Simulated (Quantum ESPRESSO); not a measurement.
## SiC (6H polytype, cell built by hand): band edges, effective masses and transport

Wanted: the gap, valleys, effective masses and constant-relaxation-time transport of SiC (6H polytype, cell built by hand).

Program: Quantum ESPRESSO 7.5. Level of theory: DFT PBEsol, scalar-relativistic, plane waves, GBRV ultrasoft pseudopotentials. Results are calculated unless marked as measured.

**Measured values to reproduce.**

For SiC, 6H (bulk crystal, literature), “Charge spill-out and work function of few-layer graphene on SiC(0001)” (2018, arxiv:1806.04908) quotes earlier work: band gap (indirect gap, experimental literature value) 3.03 eV [Literature value cited in passing in the theory part; temperature and measurement method …].

Most raw output is cut from this account.

### Step 1. Starting point

The structure is hexagonal, space group P6_3mc (No. 186). Conventional cell: a = 3.081 Å, b = 3.081 Å, c = 15.094 Å, α = 90.00°, β = 90.00°, γ = 120.00°. Nearest to Si lie 4 C at 1.89 Å. Si has 4 C at 1.89 Å nearest. Nearest to C lie 4 Si at 1.89 Å. C has 4 Si at 1.89 Å nearest. Farther neighbours are not listed.

Coordinates:

```cif
data_structure
_symmetry_space_group_name_H-M 'P6_3mc'
_symmetry_Int_Tables_number 186
_cell_length_a 3.0810
_cell_length_b 3.0810
_cell_length_c 15.0938
_cell_angle_alpha 90.000
_cell_angle_beta 90.000
_cell_angle_gamma 120.000
_cell_volume 124.08
loop_
_atom_site_label
_atom_site_type_symbol
_atom_site_symmetry_multiplicity
_atom_site_Wyckoff_symbol
_atom_site_fract_x
_atom_site_fract_y
_atom_site_fract_z
_atom_site_occupancy
Si1 Si 2 a 0.00000 0.00000 0.00000 1
Si2 Si 2 b 0.33333 0.66667 0.16667 1
Si3 Si 2 b 0.66667 0.33333 0.33333 1
C1 C 2 a 0.00000 0.00000 0.12500 1
C2 C 2 b 0.33333 0.66667 0.29167 1
C3 C 2 b 0.66667 0.33333 0.45833 1
```

### Step 2. A first look on a coarse mesh

A cheap first run: it tells metal from semiconductor and sets the mesh and the occupations of what follows.

File probe.in:

```
&control
   calculation = 'scf'
   prefix = 'x'
   outdir = './tmp'
   pseudo_dir = './pseudo'
   tprnfor = .true.
   tstress = .true.
   verbosity = 'high'
/
&system
   ibrav = 0
   nat = 12
   ntyp = 2
   ecutwfc = 45.0
   ecutrho = 270.0
   occupations = 'smearing'
   smearing = 'gaussian'
   degauss = 0.01
/
&electrons
   conv_thr = 1.0d-07
   mixing_beta = 0.7
   electron_maxstep = 100
/
ATOMIC_SPECIES
 Si     28.0850  Si.upf
 C      12.0110  C.upf
CELL_PARAMETERS angstrom
     3.081000000    0.000000000    0.000000000
    -1.540500000    2.668224000    0.000000000
     0.000000000    0.000000000   15.093756000
ATOMIC_POSITIONS crystal
 Si     0.000000000   0.000000000   0.000000000
 Si     0.333333000   0.666667000   0.166667000
 Si     0.666667000   0.333333000   0.333333000
 Si     0.000000000   0.000000000   0.500000000
 Si     0.666667000   0.333333000   0.666667000
 Si     0.333333000   0.666667000   0.833333000
 C      0.000000000   0.000000000   0.125000000
 C      0.333333000   0.666667000   0.291667000
 C      0.666667000   0.333333000   0.458333000
 C      0.000000000   0.000000000   0.625000000
 C      0.666667000   0.333333000   0.791667000
 C      0.333333000   0.666667000   0.958333000
K_POINTS automatic
 6 6 2 0 0 0
```

Command:

```console
$ OMP_NUM_THREADS=1 mpirun -n 4 pw.x -nk 4 -in probe.in > probe.out
```

It took 14 s on 4 MPI ranks of Arm Neoverse V1, shared host; peak memory 0.15 GiB; 54 s of CPU time.

A gap read on the k-mesh alone can miss the band edges.

Numbers from this step:

```yaml
free_energy: -1720.3293 eV
energy_per_atom: -143.3608 eV
volume_per_atom: 10.34 Å³
pressure: -0.1763 GPa
gap_on_the_ground_state_mesh: 1.914 eV
```

Force by atom:

```csv
atom,x (eV/Å),y (eV/Å),z (eV/Å),size
Si1,0.000,0.000,-0.047,0.047
Si2,0.000,0.000,-0.056,0.056
Si3,0.000,0.000,-0.054,0.054
Si4,0.000,0.000,-0.047,0.047
Si5,0.000,0.000,-0.056,0.056
Si6,0.000,0.000,-0.054,0.054
C7,0.000,0.000,0.150,0.150
C8,0.000,0.000,0.039,0.039
C9,0.000,0.000,-0.032,0.032
C10,0.000,0.000,0.150,0.150
C11,0.000,0.000,0.039,0.039
C12,0.000,0.000,-0.032,0.032
```

The cell starts near rest (-0.2 GPa), and the mesh shows a gap of 1.91 eV.

### Step 3. Relaxing the structure

Gaps and masses hang on the geometry, which is therefore relaxed at this level first.

relax.in, as its differences from probe.in of step 2:

```diff
@@ -1,3 +1,3 @@
 &control
-   calculation = 'scf'
+   calculation = 'vc-relax'
    prefix = 'x'
@@ -7,3 +7,5 @@
    tstress = .true.
-   verbosity = 'high'
+   forc_conv_thr = 2.0d-05
+   etot_conv_thr = 1.0d-07
+   nstep = 40
 /
@@ -15,10 +17,14 @@
    ecutrho = 270.0
-   occupations = 'smearing'
-   smearing = 'gaussian'
-   degauss = 0.01
+   occupations = 'fixed'
+   nbnd = 26
 /
 &electrons
-   conv_thr = 1.0d-07
+   conv_thr = 1.0d-11
    mixing_beta = 0.7
    electron_maxstep = 100
+/
+&ions
+/
+&cell
+   press_conv_thr = 0.1
 /
@@ -45,2 +51,2 @@
 K_POINTS automatic
- 6 6 2 0 0 0
+ 9 9 2 0 0 0
```

Command:

```console
$ OMP_NUM_THREADS=1 mpirun -n 4 pw.x -nk 4 -in relax.in > relax.out
```

Run time: 1.9 min. Hardware: 4 MPI ranks; peak memory 0.16 GiB.

Little changed from the start: no atom moved by 0.005 Å and no cell edge by 0.1 %.

This step gave:

* free energy: -1720.3636 eV
* energy per atom: -143.3636 eV
* volume per atom: 10.33 Å³
* pressure: 0 GPa
* gap on the ground-state mesh: 2.006 eV

### Step 4. Ground state

The self-consistent density of the unstrained cell, on which its band runs build.

File scf.in:

```
&control
   calculation = 'scf'
   prefix = 'x'
   outdir = './tmp'
   pseudo_dir = './pseudo'
   tprnfor = .true.
   tstress = .true.
/
&system
   ibrav = 0
   nat = 12
   ntyp = 2
   ecutwfc = 45.0
   ecutrho = 270.0
   occupations = 'fixed'
   nbnd = 26
/
&electrons
   conv_thr = 1.0d-12
   mixing_beta = 0.7
   electron_maxstep = 100
/
ATOMIC_SPECIES
 Si     28.0850  Si.upf
 C      12.0110  C.upf
CELL_PARAMETERS angstrom
     3.078603845    0.000000000    0.000000000
    -1.539301922    2.666149138    0.000000000
     0.000000000    0.000000000   15.105109465
ATOMIC_POSITIONS crystal
 Si     0.000000000   0.000000000  -0.000035801
 Si     0.333333333   0.666666667   0.166686323
 Si     0.666666667   0.333333333   0.333180140
 Si     0.000000000   0.000000000   0.499964199
 Si     0.666666667   0.333333333   0.666686323
 Si     0.333333333   0.666666667   0.833180140
 C      0.000000000   0.000000000   0.125313510
 C      0.333333333   0.666666667   0.291681486
 C      0.666666667   0.333333333   0.458174342
 C      0.000000000   0.000000000   0.625313510
 C      0.666666667   0.333333333   0.791681486
 C      0.333333333   0.666666667   0.958174342
K_POINTS automatic
 9 9 2 0 0 0
```

Command:

```console
$ OMP_NUM_THREADS=1 mpirun -n 4 pw.x -nk 4 -in scf.in > scf.out
```

Elapsed: 29 s, on 4 MPI ranks; peak memory 0.15 GiB; 1.9 min of CPU time.

At this level the gap is 2.01 eV on the k-mesh of the self-consistent run, which can miss the band edges.

### Step 5. Band mesh and path

A mesh of 18×18×4 points at fixed density shows where the extrema lie and feeds the interpolation.

nscf.in, as its differences from scf.in of step 4:

```diff
@@ -1,3 +1,4 @@
 &control
-   calculation = 'scf'
+  verbosity = 'high'
+   calculation = 'nscf'
    prefix = 'x'
@@ -5,6 +6,5 @@
    pseudo_dir = './pseudo'
-   tprnfor = .true.
-   tstress = .true.
 /
 &system
+  nbnd = 42
    ibrav = 0
@@ -15,5 +15,6 @@
    occupations = 'fixed'
-   nbnd = 26
 /
 &electrons
+  diago_full_acc = .true.
+  diago_thr_init = 1.0d-9
    conv_thr = 1.0d-12
@@ -43,2 +44,2 @@
 K_POINTS automatic
- 9 9 2 0 0 0
+ 18 18 4 0 0 0
```

Command:

```console
$ OMP_NUM_THREADS=1 mpirun -n 4 pw.x -nk 4 -in nscf.in > nscf.out
```

Elapsed: 97 s, on 4 MPI ranks; peak memory 0.1 GiB.

This step gave:

| Quantity | Value |
| --- | --- |
| gap on the band mesh | 1.915 eV |

### Step 6. Bands along a path

The levels are followed along a path through the zone.

A path through the symmetry points, for the eye.

bands.in, as its differences from nscf.in of step 5:

```diff
@@ -2,3 +2,3 @@
   verbosity = 'high'
-   calculation = 'nscf'
+   calculation = 'bands'
    prefix = 'x'
@@ -43,3 +43,12 @@
  C      0.333333333   0.666666667   0.958174342
-K_POINTS automatic
- 18 18 4 0 0 0
+K_POINTS crystal
+ 75
+   0.000000000  0.000000000  0.000000000 1
+   0.062500000  0.000000000  0.000000000 1
+   0.125000000  0.000000000  0.000000000 1
+   0.187500000  0.000000000  0.000000000 1
+   0.250000000  0.000000000  0.000000000 1
+   0.312500000  0.000000000  0.000000000 1
+   0.375000000  0.000000000  0.000000000 1
+   0.437500000  0.000000000  0.000000000 1
+      [... 67 more points cut here ...]
```

Command:

```console
$ OMP_NUM_THREADS=1 mpirun -n 4 pw.x -nk 4 -in bands.in > bands.out
```

It took 68 s on 4 MPI ranks; peak memory 0.1 GiB.

Electronic bands along the path, in eV, zero at the Fermi or highest occupied level of the dense run; v1 is the highest filled band, c1 the lowest empty one:

```csv
point,v4,v3,v2,v1,c1,c2,c3,c4
Γ,-0.30,-0.04,0.00,0.00,5.13,5.29,5.71,6.22
halfway,-1.16,-1.12,-0.71,-0.53,3.57,3.81,4.28,4.92
M,-1.83,-1.80,-1.68,-1.11,1.92,2.11,3.10,3.79
halfway,-2.45,-2.25,-2.02,-1.78,2.75,3.43,4.40,4.85
K,-3.20,-2.23,-2.09,-2.09,3.37,3.37,3.67,4.99
halfway,-1.80,-1.75,-1.31,-0.72,4.72,4.78,4.88,4.97
Γ,-0.30,-0.04,0.00,0.00,5.13,5.29,5.71,6.22
halfway,-0.20,-0.20,-0.03,-0.03,5.14,5.26,5.78,6.12
A,-0.10,-0.10,-0.10,-0.10,5.19,5.19,5.94,5.94
halfway,-1.01,-1.01,-0.71,-0.71,3.68,3.68,4.63,4.63
L,-1.73,-1.73,-1.32,-1.32,1.96,1.96,3.33,3.33
halfway,-2.70,-2.70,-1.68,-1.68,3.11,3.11,4.38,4.38
H,-2.67,-2.67,-2.28,-2.28,3.55,3.55,4.25,4.25
halfway,-1.98,-1.98,-0.85,-0.85,4.65,4.65,5.04,5.04
A,-0.10,-0.10,-0.10,-0.10,5.19,5.19,5.94,5.94
jump to L,-1.73,-1.73,-1.32,-1.32,1.96,1.96,3.33,3.33
halfway,-2.02,-1.66,-1.54,-1.16,1.92,2.06,3.17,3.57
M,-1.83,-1.80,-1.68,-1.11,1.92,2.11,3.10,3.79
jump to H,-2.67,-2.67,-2.28,-2.28,3.55,3.55,4.25,4.25
halfway,-3.02,-2.36,-2.17,-2.17,3.45,3.45,3.83,4.74
K,-3.20,-2.23,-2.09,-2.09,3.37,3.37,3.67,4.99
```

The path shows an indirect gap of 1.92 eV (valence top at Γ, conduction bottom between L and M). The least direct gap is 3.03 eV.

### Step 7. Locating the extrema

An extremum need not lie on a mesh point. Small steps around each candidate give slope and curvature, and a Newton step moves towards the true extremum.

Changes to bands.in since step 6:

```diff
@@ -44,11 +44,21 @@
 K_POINTS crystal
- 75
-   0.000000000  0.000000000  0.000000000 1
-   0.062500000  0.000000000  0.000000000 1
-   0.125000000  0.000000000  0.000000000 1
-   0.187500000  0.000000000  0.000000000 1
-   0.250000000  0.000000000  0.000000000 1
-   0.312500000  0.000000000  0.000000000 1
-   0.375000000  0.000000000  0.000000000 1
-   0.437500000  0.000000000  0.000000000 1
-      [... 67 more points cut here ...]
+ 19
+   0.000000000 -0.500000000  0.250000000 1
+   0.025476511 -0.512738255  0.250000000 1
+   0.000000000 -0.477936695  0.250000000 1
+   0.000000000 -0.500000000  0.375000000 1
+   0.018014613 -0.493406194  0.250000000 1
+   0.018014613 -0.524608419  0.250000000 1
+   0.018014613 -0.509007307  0.338388348 1
+   0.018014613 -0.509007307  0.161611652 1
+   0.000000000 -0.484398887  0.338388348 1
+   0.000000000 -0.484398887  0.161611652 1
+  -0.025476511 -0.487261745  0.250000000 1
+   0.000000000 -0.522063305  0.250000000 1
+   0.000000000 -0.500000000  0.125000000 1
+  -0.018014613 -0.506593806  0.250000000 1
+  -0.018014613 -0.475391580  0.250000000 1
+  -0.018014613 -0.490992693  0.161611652 1
+  -0.018014613 -0.490992693  0.338388348 1
+   0.000000000 -0.515601113  0.161611652 1
+   0.000000000 -0.515601113  0.338388348 1
```

The job ended after 17 s (4 MPI ranks; peak memory 0.1 GiB).

### Step 8. Locating the extrema

File bands.in:

```
&control
  verbosity = 'high'
   calculation = 'bands'
   prefix = 'x'
   outdir = './tmp'
   pseudo_dir = './pseudo'
/
&system
  nbnd = 42
   ibrav = 0
   nat = 12
   ntyp = 2
   ecutwfc = 45.0
   ecutrho = 270.0
   occupations = 'fixed'
/
&electrons
  diago_full_acc = .true.
  diago_thr_init = 1.0d-9
   conv_thr = 1.0d-12
   mixing_beta = 0.7
   electron_maxstep = 100
/
ATOMIC_SPECIES
 Si     28.0850  Si.upf
 C      12.0110  C.upf
CELL_PARAMETERS angstrom
     3.078603845    0.000000000    0.000000000
    -1.539301922    2.666149138    0.000000000
     0.000000000    0.000000000   15.105109465
ATOMIC_POSITIONS crystal
 Si     0.000000000   0.000000000  -0.000035801
 Si     0.333333333   0.666666667   0.166686323
 Si     0.666666667   0.333333333   0.333180140
 Si     0.000000000   0.000000000   0.499964199
 Si     0.666666667   0.333333333   0.666686323
 Si     0.333333333   0.666666667   0.833180140
 C      0.000000000   0.000000000   0.125313510
 C      0.333333333   0.666666667   0.291681486
 C      0.666666667   0.333333333   0.458174342
 C      0.000000000   0.000000000   0.625313510
 C      0.666666667   0.333333333   0.791681486
 C      0.333333333   0.666666667   0.958174342
K_POINTS crystal
 19
   0.000000000 -0.500000000  0.210005490 1
   0.008492170 -0.504246085  0.210005490 1
   0.000000000 -0.492645565  0.210005490 1
   0.000000000 -0.500000000  0.251672156 1
   0.006004871 -0.497802065  0.210005490 1
   0.006004871 -0.508202806  0.210005490 1
   0.006004871 -0.503002435  0.239468272 1
   0.006004871 -0.503002435  0.180542707 1
   0.000000000 -0.494799629  0.239468272 1
   0.000000000 -0.494799629  0.180542707 1
  -0.008492170 -0.495753915  0.210005490 1
   0.000000000 -0.507354435  0.210005490 1
   0.000000000 -0.500000000  0.168338823 1
  -0.006004871 -0.502197935  0.210005490 1
  -0.006004871 -0.491797193  0.210005490 1
  -0.006004871 -0.496997564  0.180542707 1
  -0.006004871 -0.496997564  0.239468272 1
   0.000000000 -0.505200371  0.180542707 1
   0.000000000 -0.505200371  0.239468272 1
```

Wall time 15 s (4 MPI ranks); peak memory 0.1 GiB.

### Step 9. Curvature at the band edges

Central differences along 13 directions give the curvature at each extremum. Two step lengths are used, which the caption names.

Changes to bands.in since step 8:

```diff
@@ -44,21 +44,11 @@
 K_POINTS crystal
- 19
-   0.000000000 -0.500000000  0.210005490 1
-   0.008492170 -0.504246085  0.210005490 1
-   0.000000000 -0.492645565  0.210005490 1
-   0.000000000 -0.500000000  0.251672156 1
-   0.006004871 -0.497802065  0.210005490 1
-   0.006004871 -0.508202806  0.210005490 1
-   0.006004871 -0.503002435  0.239468272 1
-   0.006004871 -0.503002435  0.180542707 1
-   0.000000000 -0.494799629  0.239468272 1
-   0.000000000 -0.494799629  0.180542707 1
-  -0.008492170 -0.495753915  0.210005490 1
-   0.000000000 -0.507354435  0.210005490 1
-   0.000000000 -0.500000000  0.168338823 1
-  -0.006004871 -0.502197935  0.210005490 1
-  -0.006004871 -0.491797193  0.210005490 1
-  -0.006004871 -0.496997564  0.180542707 1
-  -0.006004871 -0.496997564  0.239468272 1
-   0.000000000 -0.505200371  0.180542707 1
-   0.000000000 -0.505200371  0.239468272 1
+ 106
+   0.000000000 -0.500000000  0.224823738 1
+   0.019599001 -0.509799500  0.224823738 1
+   0.000000000 -0.483026767  0.224823738 1
+   0.000000000 -0.500000000  0.320985852 1
+   0.013858586 -0.494927405  0.224823738 1
+   0.013858586 -0.518931181  0.224823738 1
+   0.013858586 -0.506929293  0.292820621 1
+   0.013858586 -0.506929293  0.156826856 1
+      [... 98 more points cut here ...]
```

The job ended after 98 s (4 MPI ranks; peak memory 0.1 GiB; 6.5 min of CPU time).

This step gave:

```yaml
gap: 1.915 eV
least_direct_gap_at_the_extrema: 3.066 eV
```

Principal masses from central differences at 0.008 and 0.03 1/Å; none where several bands meet, where no mass tensor could be fitted or where the gap at the point is too small for a parabola; 0.04 and 0.08 1/Å away from Γ, extrapolated to zero step, since the plane-wave count jumps with k. Band extrema:

```csv
band,point,k1,k2,k3,valleys in the zone,degeneracy,E - E_VBM (eV),direct gap there (eV),m1 (m_e),m2 (m_e),m3 (m_e),DOS mass of one valley (m_e),conductivity mass (m_e),non-parabolicity (1/eV)
conduction,"(0,-0.5,0.22)",0,-0.5,0.2248,6,1,1.915,3.066,0.236,0.738,1.65,0.659,0.484,-
valence,Γ,0,0,0,1,2,0,5.127,-,-,-,-,-,-
```

Cartesian directions of the cell; blank where a level close by bends the branch within the step. Directional masses, by row:

```csv
band,point,branch from the edge,offset from the edge (eV),m along 100 (m_e),m along 010 (m_e),m along 001 (m_e),m along 110 (m_e),m along 101 (m_e),m along 011 (m_e),m along 111 (m_e)
conduction,"(0,-0.5,0.22)",1,0,0.236,0.739,1.65,0.358,0.413,1.02,0.484
valence,Γ,1,0,-,-,1.62,-,-,-,-
valence,Γ,2,0,0.305,0.305,1.62,0.305,0.515,0.515,0.419
valence,Γ,3,0.0361,1.51,1.51,0.203,1.51,0.358,0.358,0.481
```

The refined gap is 1.915 eV, 91 meV under the value on the ground-state mesh, which misses an extremum.

(Part 1 of 2 ends here.)

[Launcher and loader lines and one remark on files are left out of these logs.]

[Logs are printed without paths, hosts, clocks, repeated set-up lines and the standing remarks that a program may print on its own settings, such as how far it seeks lower states.]

[Hosts, paths, dates, database ids (printed as entryN), source tags and the programs' standing remarks are cut or masked in the printed files.]
